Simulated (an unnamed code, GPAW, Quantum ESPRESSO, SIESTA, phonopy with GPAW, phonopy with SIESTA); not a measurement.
# SnO (Romarchite): zone-centre modes from displaced atoms

Aim: the zone-centre modes of SnO (Romarchite) from the forces on displaced atoms, in more than one program.

Calculated with the unnamed code; DFT LDA, scalar-relativistic, plane waves, PAW (first level).

### Step 1. The structure

The structure is tetragonal, space group P4/nmm (No. 129). Conventional cell: a = 3.799 Å, b = 3.799 Å, c = 4.841 Å, α = 90.00°, β = 90.00°, γ = 90.00°. Nearest to Sn lie 4 O at 2.22 Å. Nearest to O lie 4 Sn at 2.22 Å. Farther neighbours and most contacts between anions are not listed.

### Step 2. A first look

A cheap run with smearing and empty bands tells whether the crystal has a gap, which sets the smearing width and the k meshes later on.

Contents of input.yaml:

```yaml
crystal:
  lattice:
    - [3.7986, 0.0, 0.0]
    - [0.0, 3.7986, 0.0]
    - [0.0, 0.0, 4.8408]
  atoms:
    - { symbol: Sn, position: [0.5, 0.0, 0.2369] }
    - { symbol: Sn, position: [0.0, 0.5, 0.7631] }
    - { symbol: O, position: [0.0, 0.0, 0.0] }
    - { symbol: O, position: [0.5, 0.5, 0.0] }
kpoints:
  mp_grid: { grid: [6, 6, 4] }
hamiltonian:
  xc: lda
scf:
  occupations: { method: gaussian, width: 0.1 }
output:
  forces: true
  stress: true
  eigenvalues: true
```

Launch:

```sh
$ dft run input.yaml --threads 4 --pin off --max-ram 9216MiB --backend cpu --events-out ev --progress --plain --runs-dir out
```

Numbers of over 12 decimals in the logs are rounded to 6 here.

The program printed:

```text
Engine: dft, x86_64-unknown-linux-gnu
Pseudopotentials: kind: paw
Pseudopotential: Sn, paw, valence charge 14, recommended cutoff 420 eV (normal), Sn.paw
Pseudopotential: O, paw, valence charge 6, recommended cutoff 420 eV (normal), O.paw
Functional definition: SPW92
  exchange = slater_x
  correlation = pw_c
Crystal: 4 atoms, lattice volume = 69.850 Å³
Basis set: ecut = 420 eV, 1361 PW (Γ)
Bands: 24, of which v1, the nominal top of the filled ones, is band 20 counted from 1 (19 counted from 0)
Symmetry: 16 space group operations
Space group: P4/nmm (ITA 129), of the structure as read, at distance tolerance 4.1e-5 Å
k-points: 30 of 144
Non-local potential: Sn, projectors of the file, l = 0: 2, l = 1: 2, l = 2: 2, l = 3: 2
Non-local potential: O, projectors of the file, l = 0: 2, l = 1: 2, l = 2: 1
PAW form: soft (Blöchl's): semilocal exchange-correlation on the pseudo side does not see the compensation charge
[...]
E_closure    = -0.000000  (closes the sum)
  Σ components = -12869.799962   (vs F -12869.799962, Δ=0.00e0)
--- Forces (eV/Å), atoms counted from 1 ---
  atom   1  Sn     0.00000000     0.00000000    -0.10293922
  atom   2  Sn     0.00000000     0.00000000     0.10293922
  atom   3  O      0.00000000     0.00000000     0.00000000
  atom   4  O      0.00000000     0.00000000    -0.00000000
  max |Σ_I F_I| component: 1.80e-16 eV/Å
--- Stress (GPa, compression-positive) ---
       -2.382432       0.000000       0.000000
        0.000000      -2.382432       0.000000
        0.000000       0.000000      -2.078107
  P = ⅓ Tr σ = -2.2810 GPa (-22.810 kbar)
--- Band table (eV; the first three rows and the last of 30) ---
  k-point 0: bands = [... 16 lower, 6.1512, 6.4456, 6.4456, 9.5941, 11.7144, 13.8451, 14.3470, 14.3470]
  k-point 1: bands = [... 16 lower, 6.1171, 6.4377, 6.4377, 8.9987, 11.2054, 13.1560, 13.1560, 13.8271]
  k-point 2: bands = [... 16 lower, 6.4272, 6.4272, 6.4748, 7.4335, 11.1776, 12.5691, 12.5691, 13.2966]
  k-point 29: bands = [... 16 lower, 6.9282, 6.9282, 7.1246, 7.1246, 12.0175, 12.0175, 13.6192, 13.6192]
[key lines of the parts left out:]
SCF converged after 7 iterations
Free energy (F): -12869.799962 eV
Fermi energy:    9.664397 eV
```

The job ended after 2 s (4 threads of Intel Xeon Platinum 8559C (Emerald Rapids), shared host; peak memory 0.42 GiB).

Numbers from this step:

| Item | Value |
| --- | --- |
| pressure | -2.281 GPa |
| volume per atom | 17.46 Å³ |
| gap on the k-mesh | 0.1438 eV |

A gap of 0.14 eV on this mesh is too small to trust, so smearing is kept; the start stands at -2.3 GPa.

### Step 3. Relaxing the cell and atoms

Harmonic phonons need atoms free of forces, and the cell at zero pressure is wanted, so the reference level first brings cell and atoms to rest.

input.yaml, the sections that differ from step 2:

```yaml
kpoints:
  mp_grid: { grid: [8, 8, 6] }
scf:
  occupations: { method: gaussian, width: 0.01 }
relax:
  adjacent_minimum: "off"
  f_tol: 0.005
  max_steps: 80
  cell: { stress_tol: 0.05 }
# crystal, hamiltonian, output: as in step 2
```

The program printed:

```text
[...]
Crystal: 4 atoms, lattice volume = 69.850 Å³
Basis set: ecut = 420 eV, 1361 PW (Γ)
Bands: 24, of which v1, the nominal top of the filled ones, is band 20 counted from 1 (19 counted from 0)
Symmetry: 16 space group operations
[...]
k-points: 60 of 384
[...]
SCF iter   1: F=—  HF=-12869.833087 eV  |F-HF|=—  |Δ(HF+E_count)|=         —  Δρ=1.46e-2  dr2=1.21e-1  ethr=1.77e-3  ⟨swp⟩=6.2  Hψ=6555  notcnv=0
[...]
SCF iter   7: F=-12869.800492 eV  HF=-12869.800492 eV  |F-HF|=8.04e-9  |Δ(HF+E_count)|=   3.62e-8  Δρ=3.19e-6  dr2=1.03e-8  ethr=2.50e-10  ⟨swp⟩=6.5  Hψ=6369  notcnv=0
SCF 1 converged in 7 iterations: F = -12869.800492 eV  dr2 = 1.03e-8
[...]
relax step   1: F+E_penalty+E_count = -12869.80049202 eV  Δ(F+E_penalty+E_count) = +0.000e0 eV  max|allowed force component| = 1.126e-1 eV/Å  Δτ_max = 0.0000 Å  P = -2.256 GPa  Ω = 69.850 Å³  (7 SCF iters, dr2 threshold 1.00e-7 eV, accepted)
[...]
relax step   2: F+E_penalty+E_count = -12869.83113711 eV  Δ(F+E_penalty+E_count) = -3.065e-2 eV  max|allowed force component| = 2.632e-1 eV/Å  Δτ_max = 0.0621 Å  P = +0.201 GPa  Ω = 65.427 Å³  energy of the carried Pulay correction = +1.754e-2 eV  (6 SCF iters, dr2 threshold 4.00e-7 eV, accepted)
[...]
relax step   4: F+E_penalty+E_count = -12869.83338902 eV  Δ(F+E_penalty+E_count) = -2.149e-3 eV  max|allowed force component| = 3.395e-3 eV/Å  Δτ_max = 0.0108 Å  P = +0.007 GPa  Ω = 66.546 Å³  energy of the carried Pulay correction = +1.299e-2 eV  (6 SCF iters, dr2 threshold 4.00e-7 eV, accepted)
[...]
relax step   6: F+E_penalty+E_count = -12869.82308377 eV  Δ(F+E_penalty+E_count) = +1.053e-2 eV  max|allowed force component| = 2.192e-3 eV/Å  Δτ_max = 0.0000 Å  P = -0.215 GPa  Ω = 66.502 Å³  stress off target by 3.39e-1 GPa  SCF on the basis re-selected at this cell (its energy is not comparable with the rows above)  (6 SCF iters)
[...]
relax step   8: F+E_penalty+E_count = -12869.82365933 eV  Δ(F+E_penalty+E_count) = +1.461e-3 eV  max|allowed force component| = 6.780e-4 eV/Å  Δτ_max = 0.0000 Å  P = -0.025 GPa  Ω = 66.098 Å³  stress off target by 4.89e-2 GPa  SCF on the basis re-selected at this cell (its energy is not comparable with the rows above)  (8 SCF iters)
[...]
SCF converged after 8 iterations
Free energy (F): -12869.823659 eV
[...]
Internal energy: -12869.823589 eV  (E = F + TS)
E sigma→0 (E₀):  -12869.823624 eV
Entropy (-TS):   -0.000071 eV (-0.018 meV/atom)
Fermi energy:    10.489213 eV
[...]
--- Forces (eV/Å), atoms counted from 1 ---
  atom   1  Sn     0.00000000     0.00000000     0.00067800
  atom   2  Sn     0.00000000     0.00000000    -0.00067800
  atom   3  O      0.00000000     0.00000000     0.00000000
  atom   4  O      0.00000000     0.00000000    -0.00000000
  max |Σ_I F_I| component: 0.00e0 eV/Å
--- Stress (GPa, compression-positive) ---
       -0.012811       0.000000       0.000000
        0.000000      -0.012811       0.000000
        0.000000       0.000000      -0.048858
  P = ⅓ Tr σ = -0.0248 GPa (-0.248 kbar)
--- Band table (eV; the first three rows and the last of 60) ---
  k-point 0: bands = [... 16 lower, 6.8699, 7.1868, 7.1868, 10.4859, 12.8046, 15.0177, 15.0177, 15.1519]
  k-point 1: bands = [... 16 lower, 6.8464, 7.1825, 7.1825, 10.3170, 12.3661, 14.2552, 14.2552, 15.1239]
  k-point 2: bands = [... 16 lower, 6.8012, 7.1728, 7.1728, 9.4601, 12.0379, 13.4474, 13.4474, 14.4682]
  k-point 59: bands = [... 16 lower, 7.5455, 7.5455, 7.8770, 7.8770, 12.7457, 12.7457, 14.8423, 14.8423]
--- Relaxed structure (6 steps of the walk, 6 accepted, 2 SCFs on fresh bases) ---
  F+E_penalty+E_count = -12869.82365933 eV   max|allowed force component| = 6.780e-4 eV/Å   (the final SCF, on the basis selected at the relaxed cell)
  cell:  # Å, volume = 66.0985 Å³
    - [3.766485, 0, 0.0]
    - [0, 3.766485, 0.0]
    - [0.0, 0.0, 4.659282]
  atoms:
    - { symbol: Sn, position: [0.5, 0, 0.245763] }
    - { symbol: Sn, position: [0, 0.5, 0.754237] }
    - { symbol: O, position: [0, 0, 0] }
    - { symbol: O, position: [0.5, 0.5, 0] }
```

Elapsed: 8 s, on 4 threads; peak memory 0.49 GiB.

Relaxation path:

| step | energy less that of the first step (eV) | largest force component (eV/Å) | pressure (GPa) | volume (Å³) |
| --- | --- | --- | --- | --- |
| 1 | 0.0000 | 0.1126 | -2.26 | 69.85 |
| 2 | -0.0306 | 0.2632 | 0.20 | 65.43 |
| 3 | -0.0307 | 0.1430 | 0.48 | 66.74 |
| 4 | -0.0329 | 0.0034 | 0.01 | 66.55 |
| 5 | -0.0331 | 0.0043 | -0.01 | 66.50 |
| 6* | -0.0226 | 0.0022 | -0.21 | 66.50 |
| 7 | -0.0246 | 0.0004 | -0.01 | 66.10 |
| 8* | -0.0232 | 0.0007 | -0.02 | 66.10 |

Relaxation steps marked * repeat the geometry before them on a plane-wave basis chosen anew for their cell, so energy and pressure can jump there.

The run keeps the 16 symmetry operations that it works with, so distortions that break them were not tested.

| conventional cell, symmetrised | before | after | change |
| --- | --- | --- | --- |
| a (Å) | 3.799 | 3.766 | -0.8 % |
| b (Å) | 3.799 | 3.766 | -0.8 % |
| c (Å) | 4.841 | 4.659 | -3.7 % |
| volume (Å³/atom) | 17.46 | 16.52 | -5.4 % |

The atoms that moved most (Å, as changes of fractional coordinates times the final cell):

| atom | dx | dy | dz | length |
| --- | --- | --- | --- | --- |
| Sn2 | 0.000 | 0.000 | -0.041 | 0.041 |
| Sn1 | 0.000 | 0.000 | 0.041 | 0.041 |

The relaxed structure:

```xyz
4
Lattice="3.7665 0.0000 0.0000 0.0000 3.7665 0.0000 0.0000 0.0000 4.6593" Properties=species:S:1:pos:R:3 pbc="T T T"
Sn    1.8832    0.0000    1.1451
Sn    0.0000    1.8832    3.5142
O     0.0000    0.0000    0.0000
O     1.8832    1.8832    0.0000
```

Numbers from this step:

```yaml
pressure: -0.02483 GPa
volume_per_atom: 16.52 Å³
gap_on_the_k_mesh: 0 eV
```

### Step 4. Relaxing the cell and atoms

The relaxed cell has no gap, so the search is taken up again with smearing on a denser mesh.

Contents of input.yaml:

```yaml
crystal:
  lattice:
    - [3.7664852056, 0.0, 0.0]
    - [0.0, 3.7664852056, 0.0]
    - [0.0, 0.0, 4.6592816365]
  atoms:
    - { symbol: Sn, position: [0.5, 0.0, 0.2457631398] }
    - { symbol: Sn, position: [0.0, 0.5, 0.7542368602] }
    - { symbol: O, position: [0.0, 0.0, 0.0] }
    - { symbol: O, position: [0.5, 0.5, 0.0] }
kpoints:
  mp_grid: { grid: [12, 12, 10] }
hamiltonian:
  xc: lda
scf:
  occupations: { method: gaussian, width: 0.1 }
output:
  forces: true
  stress: true
  eigenvalues: true
  write_density: true
  write_potential: true
  elf: true
  volumetric_format: npy
relax:
  adjacent_minimum: "off"
  f_tol: 0.005
  max_steps: 80
  cell: { stress_tol: 0.05 }
```

The program printed:

```text
[...]
Crystal: 4 atoms, lattice volume = 66.098 Å³
Basis set: ecut = 420 eV, 1263 PW (Γ)
Bands: 24, of which v1, the nominal top of the filled ones, is band 20 counted from 1 (19 counted from 0)
Symmetry: 16 space group operations
[...]
k-points: 168 of 1440
[...]
SCF iter   1: F=—  HF=-12869.858026 eV  |F-HF|=—  |Δ(HF+E_count)|=         —  Δρ=1.56e-2  dr2=1.31e-1  ethr=1.77e-3  ⟨swp⟩=5.7  Hψ=17775  notcnv=0
[...]
SCF iter   6: F=-12869.822986 eV  HF=-12869.822986 eV  |F-HF|=1.61e-8  |Δ(HF+E_count)|=   4.49e-8  Δρ=1.08e-5  dr2=8.66e-8  ethr=2.50e-10  ⟨swp⟩=8.2  Hψ=30200  notcnv=0
SCF 1 converged in 6 iterations: F = -12869.822986 eV  dr2 = 8.66e-8
[...]
relax step   1: F+E_penalty+E_count = -12869.82298600 eV  Δ(F+E_penalty+E_count) = +0.000e0 eV  max|allowed force component| = 7.268e-3 eV/Å  Δτ_max = 0.0000 Å  P = -0.000 GPa  Ω = 66.098 Å³  (6 SCF iters, dr2 threshold 1.00e-7 eV, accepted)
[...]
relax step   2: F+E_penalty+E_count = -12869.82275456 eV  Δ(F+E_penalty+E_count) = +2.314e-4 eV  max|allowed force component| = 1.199e-2 eV/Å  Δτ_max = 0.0015 Å  P = +0.004 GPa  Ω = 66.153 Å³  energy of the carried Pulay correction = -2.257e-4 eV  (6 SCF iters, rejected (line search))
[...]
relax step   4: F+E_penalty+E_count = -12869.82303798 eV  Δ(F+E_penalty+E_count) = -9.383e-5 eV  max|allowed force component| = 1.639e-4 eV/Å  Δτ_max = 0.0000 Å  P = +0.004 GPa  Ω = 66.110 Å³  stress off target by 1.70e-2 GPa  SCF on the basis re-selected at this cell (its energy is not comparable with the rows above)  (9 SCF iters)
basis re-selected at this cell: Δ(F+E_penalty+E_count) = -9.383e-5 eV, ΔP = +0.001 GPa vs the last step (what re-selecting the basis moved, of the pressure what is left beyond the Pulay correction that the steps carried, after the strain that the cell walked since its last selection, with what the two solves' SCF thresholds leave and, on support functions, any second-order correction that the steps lacked; it is no m [...]
SCF converged after 9 iterations
Free energy (F): -12869.823038 eV
[...]
Internal energy: -12869.822009 eV  (E = F + TS)
E sigma→0 (E₀):  -12869.822524 eV
Entropy (-TS):   -0.001028 eV (-0.257 meV/atom)
Fermi energy:    10.528401 eV
[...]
--- Forces (eV/Å), atoms counted from 1 ---
  atom   1  Sn     0.00000000     0.00000000     0.00016388
  atom   2  Sn    -0.00000000    -0.00000000    -0.00016388
  atom   3  O     -0.00000000     0.00000000    -0.00000000
  atom   4  O      0.00000000    -0.00000000     0.00000000
  max |Σ_I F_I| component: 0.00e0 eV/Å
--- Stress (GPa, compression-positive) ---
        0.014573       0.000000      -0.000000
        0.000000       0.014573      -0.000000
       -0.000000      -0.000000      -0.017008
  P = ⅓ Tr σ = 0.0040 GPa (0.040 kbar)
--- Band table (eV; the first three rows and the last of 168) ---
  k-point 0: bands = [... 16 lower, 6.8684, 7.1827, 7.1827, 10.4810, 12.7995, 15.0159, 15.0159, 15.1485]
  k-point 1: bands = [... 16 lower, 6.8603, 7.1810, 7.1810, 10.4311, 12.6044, 14.6475, 14.6475, 15.1862]
  k-point 2: bands = [... 16 lower, 6.8365, 7.1767, 7.1767, 10.2127, 12.2477, 14.0624, 14.0624, 15.0266]
  k-point 167: bands = [... 16 lower, 7.5442, 7.5442, 7.8732, 7.8732, 12.7463, 12.7463, 14.8407, 14.8407]
--- Relaxed structure (3 steps of the walk, 2 accepted, 1 SCFs on fresh bases) ---
[...]
cell:  # Å, volume = 66.1101 Å³
    - [3.767187, 0, 0]
    - [0, 3.767187, 0]
    - [0, 0, 4.658366]
  atoms:
    - { symbol: Sn, position: [0.5, 0, 0.245673] }
    - { symbol: Sn, position: [0, 0.5, 0.754327] }
    - { symbol: O, position: [0, 0, 0] }
    - { symbol: O, position: [0.5, 0.5, 0] }
```

Wall time 9.7 s (4 threads); peak memory 0.6 GiB; 37 s of CPU time.

Little changed from the start: no atom moved by 0.005 Å and no cell edge by 0.1 %.

Numbers from this step:

```
pressure        : 0.004046 GPa
volume per atom : 16.53 Å³
```

### Step 5. Tight relaxation

Linear response wants forces and stress near zero, so the relaxation is tightened. Mesh or smearing change with it, which can move the cell a little.

Contents of input.yaml:

```yaml
crystal:
  lattice:
    - [3.7671874782, 0.0, 0.0]
    - [0.0, 3.7671874782, 0.0]
    - [0.0, 0.0, 4.6583664855]
  atoms:
    - { symbol: Sn, position: [0.5, 0.0, 0.2456725079] }
    - { symbol: Sn, position: [0.0, 0.5, 0.7543274921] }
    - { symbol: O, position: [0.0, 0.0, 0.0] }
    - { symbol: O, position: [0.5, 0.5, 0.0] }
kpoints:
  mp_grid: { grid: [12, 12, 10] }
hamiltonian:
  xc: lda
scf:
  occupations: { method: methfessel_paxton, width: 0.15 }
output:
  forces: true
  stress: true
  eigenvalues: true
relax:
  adjacent_minimum: "off"
  f_tol: 0.001
  max_steps: 60
  cell: { stress_tol: 0.01 }
```

The program printed:

```text
[...]
Crystal: 4 atoms, lattice volume = 66.110 Å³
Basis set: ecut = 420 eV, 1279 PW (Γ)
Bands: 24, of which v1, the nominal top of the filled ones, is band 20 counted from 1 (19 counted from 0)
Symmetry: 16 space group operations
[...]
k-points: 168 of 1440
[...]
SCF iter   1: F=—  HF=-12869.857315 eV  |F-HF|=—  |Δ(HF+E_count)|=         —  Δρ=1.56e-2  dr2=1.31e-1  ethr=1.77e-3  ⟨swp⟩=5.5  Hψ=17422  notcnv=0
[...]
SCF iter   6: F=-12869.822398 eV  HF=-12869.822398 eV  |F-HF|=1.73e-8  |Δ(HF+E_count)|=   3.70e-8  S|Δr|=    0.00e0  Δρ=1.09e-5  dr2=8.74e-8  ethr=2.50e-10  ⟨swp⟩=4.5  Hψ=19478  notcnv=0
SCF 1 converged in 6 iterations: F = -12869.822398 eV  dr2 = 8.74e-8
[...]
relax step   1: F+E_penalty+E_count = -12869.82239815 eV  Δ(F+E_penalty+E_count) = +0.000e0 eV  max|allowed force component| = 2.628e-3 eV/Å  Δτ_max = 0.0000 Å  P = +0.015 GPa  Ω = 66.110 Å³  (6 SCF iters, dr2 threshold 1.00e-7 eV, accepted)
[...]
relax step   2: F+E_penalty+E_count = -12869.82215191 eV  Δ(F+E_penalty+E_count) = +2.462e-4 eV  max|allowed force component| = 7.765e-3 eV/Å  Δτ_max = 0.0012 Å  P = -0.000 GPa  Ω = 66.169 Å³  energy of the carried Pulay correction = -2.428e-4 eV  (5 SCF iters, dr2 threshold 1.16e-9 eV, rejected (line search))
[...]
relax step   5: F+E_penalty+E_count = -12869.82241628 eV  Δ(F+E_penalty+E_count) = -1.708e-5 eV  max|allowed force component| = 3.728e-4 eV/Å  Δτ_max = 0.0001 Å  P = -0.002 GPa  Ω = 66.131 Å³  energy of the carried Pulay correction = +1.614e-5 eV  (4 SCF iters, dr2 threshold 3.36e-10 eV, accepted)
[...]
relax step   6: F+E_penalty+E_count = -12869.82239226 eV  Δ(F+E_penalty+E_count) = +2.402e-5 eV  max|allowed force component| = 3.698e-4 eV/Å  Δτ_max = 0.0000 Å  P = -0.002 GPa  Ω = 66.131 Å³  stress off target by 7.50e-3 GPa  SCF on the basis re-selected at this cell (its energy is not comparable with the rows above)  (7 SCF iters)
[...]
SCF converged after 7 iterations
Stability not checked: this state was not tested for a lower state beside it, because cold or Methfessel-Paxton smearing, or corrected tetrahedra, fill the levels in a way that the test cannot read (fill_not_monotonic; see scf.lower_state_search)
Free energy (F): -12869.822392 eV
[...]
Internal energy: -12869.822669 eV  (E = F + TS)
E sigma→0 (E₀):  -12869.822461 eV
Entropy (-TS):   0.000277 eV (0.069 meV/atom)
Fermi energy:    10.514059 eV
[...]
--- Forces (eV/Å), atoms counted from 1 ---
  atom   1  Sn     0.00000000     0.00000000    -0.00036983
  atom   2  Sn     0.00000000     0.00000000     0.00036983
  atom   3  O      0.00000000     0.00000000     0.00000000
  atom   4  O      0.00000000     0.00000000    -0.00000000
  max |Σ_I F_I| component: 1.67e-16 eV/Å
--- Stress (GPa, compression-positive) ---
        0.000674       0.000000       0.000000
        0.000000       0.000674       0.000000
        0.000000       0.000000      -0.007497
  P = ⅓ Tr σ = -0.0020 GPa (-0.020 kbar)
--- Band table (eV; the first three rows and the last of 168) ---
  k-point 0: bands = [... 16 lower, 6.8649, 7.1773, 7.1773, 10.4740, 12.7918, 15.0115, 15.0115, 15.1421]
  k-point 1: bands = [... 16 lower, 6.8568, 7.1756, 7.1756, 10.4242, 12.5969, 14.6430, 14.6430, 15.1794]
  k-point 2: bands = [... 16 lower, 6.8329, 7.1713, 7.1713, 10.2066, 12.2402, 14.0580, 14.0580, 15.0193]
  k-point 167: bands = [... 16 lower, 7.5404, 7.5404, 7.8679, 7.8679, 12.7434, 12.7434, 14.8352, 14.8352]
--- Relaxed structure (4 steps of the walk, 3 accepted, 2 SCFs on fresh bases) ---
[...]
cell:  # Å, volume = 66.1314 Å³
    - [3.767850, 0, 0.0]
    - [0, 3.767850, 0.0]
    - [0.0, 0.0, 4.658223]
  atoms:
    - { symbol: Sn, position: [0.500000, 0, 0.245608] }
    - { symbol: Sn, position: [0, 0.500000, 0.754392] }
    - { symbol: O, position: [0, 0, 0] }
    - { symbol: O, position: [0.500000, 0.500000, 0] }
```

It took 13 s on 4 threads; peak memory 0.59 GiB.

Little changed from the start: no atom moved by 0.005 Å and no cell edge by 0.1 %.

Numbers from this step:

```
pressure : -0.002049 GPa
```

The pressure is down to 0.002 GPa, small enough for phonons.

(Part 1 of 3 ends here.)

[Host names and launcher messages were left out of these logs when they were recorded.]

[Logs are printed without paths, hosts, clocks, repeated set-up lines and the standing remarks that a program may print on its own settings, such as how far it seeks lower states.]

[Hosts, paths, dates, database ids (printed as entryN), source tags and the programs' standing remarks are cut or masked in the printed files.]

[This study's Quantum ESPRESSO runs used version 7.5.]
